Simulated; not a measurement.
# The (211) face of fcc Al (24-atom slab): surface electronic structure

Aim: the bands that angle-resolved photoemission would see on the (211) face of fcc Al (24-atom slab), and the vacuum level.

Main program and level: unnamed code; DFT, PBEsol, plane-wave PAW, default files, scalar-relativistic.

## Step 1: The starting structure

The cell holds 24 atoms: 24 Al. Cell: a = 2.864 Å, b = 9.055 Å, c = 35.012 Å, α = 90.0°, β = 90.0°, γ = 129.2°. It derives from Al. How the cell was made: stoichiometric; both faces alike. Regions: L1, 1 atom (1 Al); L2, 1 atom (1 Al); L3, 1 atom (1 Al); mid, 4 atoms (4 Al); rest, 17 atoms (17 Al). Vacuum lies along c.

## Step 2: Relaxation

The cut or typed positions aren't at rest, and spectra shift with geometry, so the relaxation comes first. 10 atoms are held to stand for the bulk.

Contents of input.yaml:

```yaml
crystal:
  lattice:
    - [2.8635066922, 0.0, 0.0]
    - [-5.7270133843, 7.0141302708, 0.0]
    - [0.0, 0.0, 35.0123331348]
  atoms:
    - { symbol: Al, position: [0.041666667, 0.520833333, 0.771509086] }
    - { symbol: Al, position: [0.875, 0.1875, 0.7478996] }
    - { symbol: Al, position: [0.708333333, 0.854166667, 0.724290115] }
    - { symbol: Al, position: [0.541666667, 0.520833333, 0.700680629] }
    - { symbol: Al, position: [0.375, 0.1875, 0.677071143] }
    - { symbol: Al, position: [0.208333333, 0.854166667, 0.653461657] }
    - { symbol: Al, position: [0.041666667, 0.520833333, 0.629852172] }
    - { symbol: Al, position: [0.875, 0.1875, 0.606242686] }
    - { symbol: Al, position: [0.708333333, 0.854166667, 0.5826332] }
    - { symbol: Al, position: [0.541666667, 0.520833333, 0.559023714] }
    - { symbol: Al, position: [0.375, 0.1875, 0.535414229] }
    - { symbol: Al, position: [0.208333333, 0.854166667, 0.511804743] }
    - { symbol: Al, position: [0.041666667, 0.520833333, 0.488195257] }
    - { symbol: Al, position: [0.875, 0.1875, 0.464585771] }
    - { symbol: Al, position: [0.708333333, 0.854166667, 0.440976286] }
    - { symbol: Al, position: [0.541666667, 0.520833333, 0.4173668] }
    - { symbol: Al, position: [0.375, 0.1875, 0.393757314] }
    - { symbol: Al, position: [0.208333333, 0.854166667, 0.370147828] }
    - { symbol: Al, position: [0.041666667, 0.520833333, 0.346538343] }
    - { symbol: Al, position: [0.875, 0.1875, 0.322928857] }
    - { symbol: Al, position: [0.708333333, 0.854166667, 0.299319371] }
    - { symbol: Al, position: [0.541666667, 0.520833333, 0.275709885] }
    - { symbol: Al, position: [0.375, 0.1875, 0.2521004] }
    - { symbol: Al, position: [0.208333333, 0.854166667, 0.228490914] }
kpoints:
  mp_grid: { grid: [14, 14, 1] }
scf:
  occupations: { method: fermi_dirac, width: 0.05 }
  n_extra_bands: 18
hamiltonian:
  xc: pbesol
  pseudopotentials: { kind: paw }
output:
  forces: true
  write_potential: true
  volumetric_format: []
relax:
  f_tol: 0.03
  max_steps: 45
  constraints: [{ sites: [7, 8, 9, 10, 11, 12, 13, 14, 15, 16] }]
```

Launch:

```console
$ dft run input.yaml --threads 4 --pin off --max-ram 10240MiB --backend cpu --events-out ev --progress --plain --runs-dir out
```

Numbers of over 12 decimals in the logs are rounded to 6 here.

What it wrote:

```text
scf.n_extra_bands = 18 over 36 filled bands (N_el = 72.0): the run solves 54 bands
Engine: dft, aarch64-unknown-linux-gnu
Pseudopotentials: kind: paw
Pseudopotential: Al, paw, valence charge 3, recommended cutoff 420 eV (normal), Al.paw
Functional definition: PBEsol
  exchange = pbesol_x
  correlation = pbesol_c
Crystal: 24 atoms, lattice volume = 703.223 Å³
Basis set: ecut = 420 eV, 13775 PW (Γ), exchange–correlation on 40×128×480 points (8 copies of the dense FFT grid, shifted against one another)
Bands: 54, of which v1, the nominal top of the filled ones, is band 36 counted from 1 (35 counted from 0)
Symmetry: 4 space group operations
Space group: P21/m (ITA 11), of the structure as read, at distance tolerance 8.9e-5 Å
k-points: 64 of 196
Non-local potential: Al, projectors of the file, l = 0: 2, l = 1: 2, l = 2: 1
PAW form: soft (Blöchl's): semilocal exchange-correlation on the pseudo side does not see the compensation charge
PAW frozen core: Al, regenerated for the run's functional, and the local potential with it (the file was generated under x = pbe(κ = 0.804, μ = 0.219515), c = pbe(β = 0.066725))
PAW one-centre angular grid: Al, 110 points (default); XC on 64 Gauss nodes
Initial density: superposition of atomic densities (neutral atoms: chi_scale 0, normalization atom), corrected by the library's trained network
Initial wavefunctions: pseudopotential atomic-orbital guess
Functional: x = pbesol(κ = 0.804, μ = 0.123457), c = pbesol(β = 0.046)
SCF iter   1: F=—  HF=-12586.276590 eV  |F-HF|=—  |Δ(HF+E_count)|=         —  Δρ=9.51e-4  dr2=3.55e-2  ethr=1.77e-3  ⟨swp⟩=10.3  Hψ=21139  notcnv=0  defer=106
preconditioner: auto → LDOS  [metal: Δε(μ)=0.010 eV  Ē_g=6.074 eV  σ=0.050 eV  W_gap=0.05  n_scr=68 (ndim 8)  ℏωp=11.9 eV  f_vac=0.357  D(μ)=11.26/eV (n_scr^D=52)  β→1.0]
SCF iter   2: F=—  HF=-12586.280596 eV  |F-HF|=—  |Δ(HF+E_count)|=   4.01e-3  Δρ=2.16e-4  dr2=1.01e-3  ethr=4.93e-5  ⟨swp⟩=3.1  Hψ=7040  notcnv=0  defer=272
SCF iter   3: F=—  HF=-12586.280873 eV  |F-HF|=—  |Δ(HF+E_count)|=   2.76e-4  Δρ=6.19e-5  dr2=8.17e-5  ethr=1.40e-6  ⟨swp⟩=2.5  Hψ=5768  notcnv=0  defer=272
iter 4 did not close the SCF: its close was put off for the readings that it lacked (scf_convergence_deferred on its scf_iter line)
SCF iter   4: F=-12586.280866 eV  HF=-12586.280868 eV  |F-HF|=2.67e-6  |Δ(HF+E_count)|=   4.40e-6  Δρ=1.82e-5  dr2=6.29e-6  ethr=1.14e-7  ⟨swp⟩=2.7  Hψ=6232  notcnv=0  defer=272
iter 5 did not close the SCF: its close was put off for the readings that it lacked (scf_convergence_deferred on its scf_iter line)
SCF iter   5: F=-12586.280868 eV  HF=-12586.280868 eV  |F-HF|=4.69e-8  |Δ(HF+E_count)|=   8.25e-8  Δρ=4.50e-6  dr2=3.50e-7  ethr=8.74e-9  ⟨swp⟩=2.6  Hψ=5980  notcnv=0  defer=272
SCF iter   6: F=-12586.280868 eV  HF=-12586.280868 eV  |F-HF|=1.87e-8  |Δ(HF+E_count)|=   1.56e-7  Δρ=1.17e-6  dr2=2.80e-8  ethr=4.86e-10  ⟨swp⟩=10.0  Hψ=28107  notcnv=0
SCF 1 converged in 6 iterations: F = -12586.280868 eV  dr2 = 2.80e-8
  greatest PAW one-centre occupation: 0.489 electrons in one spin orbital (limit 2), on the Al atom at site 23 (counted from 0), in its partial waves of l = 0
relax step   1: F+E_penalty+E_count = -12586.28086849 eV  Δ(F+E_penalty+E_count) = +0.000e0 eV  max|allowed force component| = 2.333e-1 eV/Å  Δτ_max = 0.0000 Å  (6 SCF iters, dr2 threshold 2.25e-5 eV, accepted)
Initial density: handed on by an earlier stage of this run
Initial wavefunctions: those handed on with the density
iter 1 solved again at ethr=2.01e-4 eV; its pass at ethr=3.10e-3 eV (dr2=1.45e-1 eV) is discarded
SCF iter   1: F=—  HF=-12586.368127 eV  |F-HF|=—  |Δ(HF+E_count)|=         —  Δρ=1.94e-3  dr2=1.42e-1  ethr=2.01e-4  ⟨swp⟩=2.1  Hψ=15194  notcnv=0  defer=308
preconditioner: auto → LDOS  [metal: Δε(μ)=0.003 eV  Ē_g=6.122 eV  σ=0.050 eV  W_gap=0.01  n_scr=68 (ndim 8)  ℏωp=11.9 eV  f_vac=0.362  D(μ)=10.55/eV (n_scr^D=48)  β→1.0]
SCF iter   2: F=—  HF=-12586.350288 eV  |F-HF|=—  |Δ(HF+E_count)|=   1.78e-2  Δρ=5.96e-4  dr2=9.58e-3  ethr=1.97e-4  ⟨swp⟩=2.3  Hψ=5139  notcnv=0  defer=308
SCF iter   3: F=—  HF=-12586.350112 eV  |F-HF|=—  |Δ(HF+E_count)|=   1.76e-4  Δρ=1.55e-4  dr2=6.10e-4  ethr=1.33e-5  ⟨swp⟩=2.1  Hψ=4981  notcnv=0  defer=308
SCF iter   4: F=—  HF=-12586.350206 eV  |F-HF|=—  |Δ(HF+E_count)|=   9.43e-5  Δρ=3.51e-5  dr2=3.86e-5  ethr=8.47e-7  ⟨swp⟩=2.2  Hψ=5555  notcnv=0  defer=308
SCF iter   5: F=-12586.350208 eV  HF=-12586.350208 eV  |F-HF|=1.83e-7  |Δ(HF+E_count)|=   1.87e-6  Δρ=9.29e-6  dr2=1.29e-6  ethr=4.72e-9  ⟨swp⟩=14.1  Hψ=31897  notcnv=0
SCF 2 converged in 5 iterations: F = -12586.350208 eV  dr2 = 1.29e-6
  Residual-converged pass: ⟨swp⟩=1.0  Hψ=3713  notcnv=0  max |occ|·‖R‖ = 7.1e-9 eV (tolerance 1.0e-8 eV)  dr2=1.29e-6  dr2_onsite=1.25e-8  max |Δocc| = 1.0e-10
  greatest PAW one-centre occupation: 0.486 electrons in one spin orbital (limit 2), on the Al atom at site 23 (counted from 0), in its partial waves of l = 0
relax step   2: F+E_penalty+E_count = -12586.35020796 eV  Δ(F+E_penalty+E_count) = -6.934e-2 eV  max|allowed force component| = 4.263e-2 eV/Å  Δτ_max = 0.1483 Å  (5 SCF iters, dr2 threshold 3.40e-6 eV, accepted)
SCF iter   1: F=—  HF=-12586.353581 eV  |F-HF|=—  |Δ(HF+E_count)|=         —  Δρ=4.33e-4  dr2=3.03e-3  ethr=8.51e-5  ⟨swp⟩=2.6  Hψ=7751  notcnv=0  defer=319
preconditioner: auto → LDOS  [metal: Δε(μ)=0.006 eV  Ē_g=6.117 eV  σ=0.050 eV  W_gap=0.03  n_scr=68 (ndim 8)  ℏωp=11.9 eV  f_vac=0.362  D(μ)=10.67/eV (n_scr^D=48)  β→1.0]
SCF iter   2: F=—  HF=-12586.352916 eV  |F-HF|=—  |Δ(HF+E_count)|=   6.65e-4  Δρ=1.36e-4  dr2=3.10e-4  ethr=4.21e-6  ⟨swp⟩=2.8  Hψ=7201  notcnv=0  defer=313
SCF iter   3: F=—  HF=-12586.352904 eV  |F-HF|=—  |Δ(HF+E_count)|=   1.14e-5  Δρ=3.33e-5  dr2=2.68e-5  ethr=4.31e-7  ⟨swp⟩=2.6  Hψ=5332  notcnv=0  defer=313
SCF iter   4: F=—  HF=-12586.353030 eV  |F-HF|=—  |Δ(HF+E_count)|=   1.25e-4  Δρ=6.88e-6  dr2=7.75e-7  ethr=3.73e-8  ⟨swp⟩=2.3  Hψ=5661  notcnv=0  defer=313
SCF iter   5: F=-12586.353030 eV  HF=-12586.353030 eV  |F-HF|=1.53e-8  |Δ(HF+E_count)|=   2.36e-7  Δρ=1.84e-6  dr2=6.63e-8  ethr=1.39e-10  ⟨swp⟩=12.5  Hψ=27682  notcnv=0
SCF 3 converged in 5 iterations: F = -12586.353030 eV  dr2 = 6.63e-8
relax step   3: F+E_penalty+E_count = -12586.35302976 eV  Δ(F+E_penalty+E_count) = -2.822e-3 eV  max|allowed force component| = 1.083e-2 eV/Å  Δτ_max = 0.0234 Å  (5 SCF iters, accepted)
NSCF: frozen V_eff on 64 k-points
the band table was solved once a step of the walk had ended and its energy, with any forces and stress, was formed, with the checks that follow a solve (25990 applications of the Hamiltonian). They found nothing against the state; the energy, forces and stress were not computed again (output.eigenvalues in the input reference)
WARN: The input density's exchange-correlation potential varies sharply where the density is thin. Do not read a vacuum level from v_tot or v_xc, or from such a field of the output density. On a cell that repeats whose density bears no net charge and no dipole along the vacuum's axis use v_es (v_loc + v_h of the components); under efield.dipole_correction with no amplitude use v_es + v_field, which holds any external [...]
SCF converged after 5 iterations
Free energy (F): -12586.353030 eV
Harris-Foulkes:  -12586.353030 eV  (|F-HF|=1.53e-8)
Internal energy: -12586.265744 eV  (E = F + TS)
E sigma→0 (E₀):  -12586.309387 eV
Entropy (-TS):   -0.087286 eV (-3.637 meV/atom)
Fermi energy:    2.614161 eV
--- Per-component energies (eV) ---
  E_band       = -118.936585
  E_kinetic    = 537.015951
  E_local      = -25643.879515  (includes V_loc(G=0)·N_el)
  E_nonlocal   = 250.442553
  E_hartree    = 12757.219874
  E_xc         = -938.583529
  E_vxc        = -690.458657  (∫ρ·V_xc dr)
  E_paw        = -10912.661645  (= ΣΔE_a)
  E_vpaw       = -86.479018  (= ΣTr[D̂ρ^β])
  E_aug_tail   = -0.000060  (compensation charges beyond the density's cutoff)
  E_ewald      = 11363.721291
  E_core_change = 0.459337  (= ΣΔE_core)
  E_smearing   = -0.087286  (= −TS)
  E_closure    = 0.000000  (closes the sum)
  Σ components = -12586.353030   (vs F -12586.353030, Δ=0.00e0)
--- Forces (eV/Å), atoms counted from 1 ---
  atom   1  Al    -0.00000000    -0.00210490     0.00230741
  atom   2  Al     0.00000000     0.00390140    -0.00404887
  atom   3  Al     0.00000000     0.00461379    -0.00142964
  atom   4  Al    -0.00000000    -0.01083316     0.00038241
  atom   5  Al     0.00000000     0.00801218     0.00797458
  atom   6  Al     0.00000000     0.00363082    -0.00075442
  atom   7  Al    -0.00000000    -0.00536147     0.00588834
  atom   8  Al    -0.00000000    -0.03172531    -0.13442214
  atom   9  Al     0.00000000     0.00249696    -0.01643206
  atom  10  Al     0.00000000     0.00672860    -0.07778871
  atom  11  Al    -0.00000000    -0.00359853    -0.00440393
  atom  12  Al    -0.00000000    -0.00883145    -0.01964780
  atom  13  Al     0.00000000     0.00883145     0.01964780
  atom  14  Al     0.00000000     0.00359853     0.00440393
  atom  15  Al    -0.00000000    -0.00672860     0.07778871
  atom  16  Al    -0.00000000    -0.00249696     0.01643206
  atom  17  Al     0.00000000     0.03172531     0.13442214
  atom  18  Al     0.00000000     0.00536147    -0.00588834
  atom  19  Al    -0.00000000    -0.00363082     0.00075442
  atom  20  Al    -0.00000000    -0.00801218    -0.00797458
  atom  21  Al     0.00000000     0.01083316    -0.00038241
  atom  22  Al    -0.00000000    -0.00461379     0.00142964
  atom  23  Al    -0.00000000    -0.00390140     0.00404887
  atom  24  Al     0.00000000     0.00210490    -0.00230741
  max |Σ_I F_I| component: 1.86e-17 eV/Å
--- Band table (eV; the first three rows and the last of 64) ---
  k-point 0: bands = [... 32 lower, 3.1678, 3.1697, 3.3786, 3.3790, 3.6048, 3.7435, 3.7564, 3.9363, ... 14 higher]
  k-point 1: bands = [... 32 lower, 2.5985, 2.8403, 3.0607, 3.5466, 3.6052, 3.8710, 3.9902, 4.1643, ... 14 higher]
  k-point 2: bands = [... 32 lower, 2.2991, 2.3994, 2.7847, 3.1228, 3.6198, 3.6619, 3.8529, 4.4580, ... 14 higher]
  k-point 63: bands = [... 32 lower, 2.2011, 2.2011, 2.4715, 2.4715, 2.8768, 2.8768, 2.9241, 2.9241, ... 14 higher]
--- Relaxed structure (3 steps of the walk, 3 accepted, 0 SCFs on fresh bases) ---
  F+E_penalty+E_count = -12586.35302976 eV   max|allowed force component| = 1.083e-2 eV/Å
  atoms:
    - { symbol: Al, position: [0.034368, 0.517184, 0.766843] }
    - { symbol: Al, position: [0.884586, 0.192293, 0.745042] }
    - { symbol: Al, position: [0.716604, 0.858302, 0.725991] }
    - { symbol: Al, position: [0.546751, 0.523376, 0.697584] }
    - { symbol: Al, position: [0.377164, 0.188582, 0.675243] }
    - { symbol: Al, position: [0.210074, 0.855037, 0.653481] }
    - { symbol: Al, position: [0.045379, 0.522690, 0.628661] }
    - { symbol: Al, position: [0.875, 0.187500, 0.606242686] }
    - { symbol: Al, position: [0.708333, 0.854166667, 0.5826332] }
    - { symbol: Al, position: [0.541666666, 0.520833333, 0.559024] }
    - { symbol: Al, position: [0.375, 0.1875, 0.535414229] }
    - { symbol: Al, position: [0.208333, 0.854166667, 0.511804743] }
    - { symbol: Al, position: [0.041667, 0.520833333, 0.488195] }
    - { symbol: Al, position: [0.875, 0.187500, 0.464586] }
    - { symbol: Al, position: [0.708333, 0.854166667, 0.440976286] }
    - { symbol: Al, position: [0.541666666, 0.520833333, 0.4173668] }
    - { symbol: Al, position: [0.375, 0.1875, 0.393757] }
    - { symbol: Al, position: [0.204621, 0.852310, 0.371339] }
    - { symbol: Al, position: [0.039926, 0.519963, 0.346519] }
    - { symbol: Al, position: [0.872836, 0.186418, 0.324757] }
    - { symbol: Al, position: [0.703249, 0.851624, 0.302416] }
    - { symbol: Al, position: [0.533396, 0.516698, 0.274009] }
    - { symbol: Al, position: [0.365414, 0.182707, 0.254958] }
    - { symbol: Al, position: [0.215632, 0.857816, 0.233157] }
```

It took 2.3 min on 4 threads of Arm Neoverse V2, shared host; peak memory 2.5 GiB; 8.9 min of CPU time.

Relaxation path:

```csv
step,energy less that of the first step (eV),largest force component (eV/Å)
1,0.0000,0.2333
2,-0.0693,0.0426
3,-0.0722,0.0108
```

The run keeps the 4 symmetry operations that it works with, so distortions that break them were not tested.

The atoms that moved most (Å):

```csv
atom,dx,dy,dz,length
Al1,0.000,-0.026,-0.163,0.165
Al24,0.000,0.026,0.163,0.165
Al4,0.000,0.018,-0.108,0.110
Al21,0.000,-0.018,0.108,0.110
Al2,0.000,0.034,-0.100,0.106
Al23,0.000,-0.034,0.100,0.106
Al22,0.000,-0.029,-0.060,0.066
Al3,0.000,0.029,0.060,0.066
```

The relaxed structure:

```cif
data_structure
_symmetry_space_group_name_H-M 'P 1'
_symmetry_Int_Tables_number 1
_cell_length_a 2.8635
_cell_length_b 9.0552
_cell_length_c 35.0123
_cell_angle_alpha 90.000
_cell_angle_beta 90.000
_cell_angle_gamma 129.232
_cell_volume 703.22
loop_
_atom_site_label
_atom_site_type_symbol
_atom_site_fract_x
_atom_site_fract_y
_atom_site_fract_z
_atom_site_occupancy
Al1 Al 0.03437 0.51718 0.76684 1
Al2 Al 0.88459 0.19229 0.74504 1
Al3 Al 0.71660 0.85830 0.72599 1
Al4 Al 0.54675 0.52338 0.69758 1
Al5 Al 0.37716 0.18858 0.67524 1
Al6 Al 0.21007 0.85504 0.65348 1
Al7 Al 0.04538 0.52269 0.62866 1
Al8 Al 0.87500 0.18750 0.60624 1
Al9 Al 0.70833 0.85417 0.58263 1
Al10 Al 0.54167 0.52083 0.55902 1
Al11 Al 0.37500 0.18750 0.53541 1
Al12 Al 0.20833 0.85417 0.51180 1
Al13 Al 0.04167 0.52083 0.48820 1
Al14 Al 0.87500 0.18750 0.46459 1
Al15 Al 0.70833 0.85417 0.44098 1
Al16 Al 0.54167 0.52083 0.41737 1
Al17 Al 0.37500 0.18750 0.39376 1
Al18 Al 0.20462 0.85231 0.37134 1
Al19 Al 0.03993 0.51996 0.34652 1
Al20 Al 0.87284 0.18642 0.32476 1
Al21 Al 0.70325 0.85162 0.30242 1
Al22 Al 0.53340 0.51670 0.27401 1
Al23 Al 0.36541 0.18271 0.25496 1
Al24 Al 0.21563 0.85782 0.23316 1
```

Numbers from this step:

```
free energy               : -12586.3530 eV
energy at zero smearing   : -12586.3094 eV
smearing term TS          : 0.08729 eV
Fermi energy              : 2.614 eV
symmetry operations       : 4
work function, upper face : 4.228 eV
work function, lower face : 4.228 eV
```

The relaxation ends 3.0 meV an atom lower, with a largest force component of 0.011 eV/Å on the free atoms.

[end of part 1 of 3]

[Logs are printed without paths, hosts, clocks, repeated set-up lines and the standing remarks that a program may print on its own settings, such as how far it seeks lower states.]

[Hosts, paths, dates, database ids (printed as entryN), source tags and the programs' standing remarks are cut or masked in the printed files.]

[Maps of the electrostatic potential energy from the program leave out the sawtooth potential of an applied field or a dipole correction, so their vacuum need not be flat; work functions include it.]
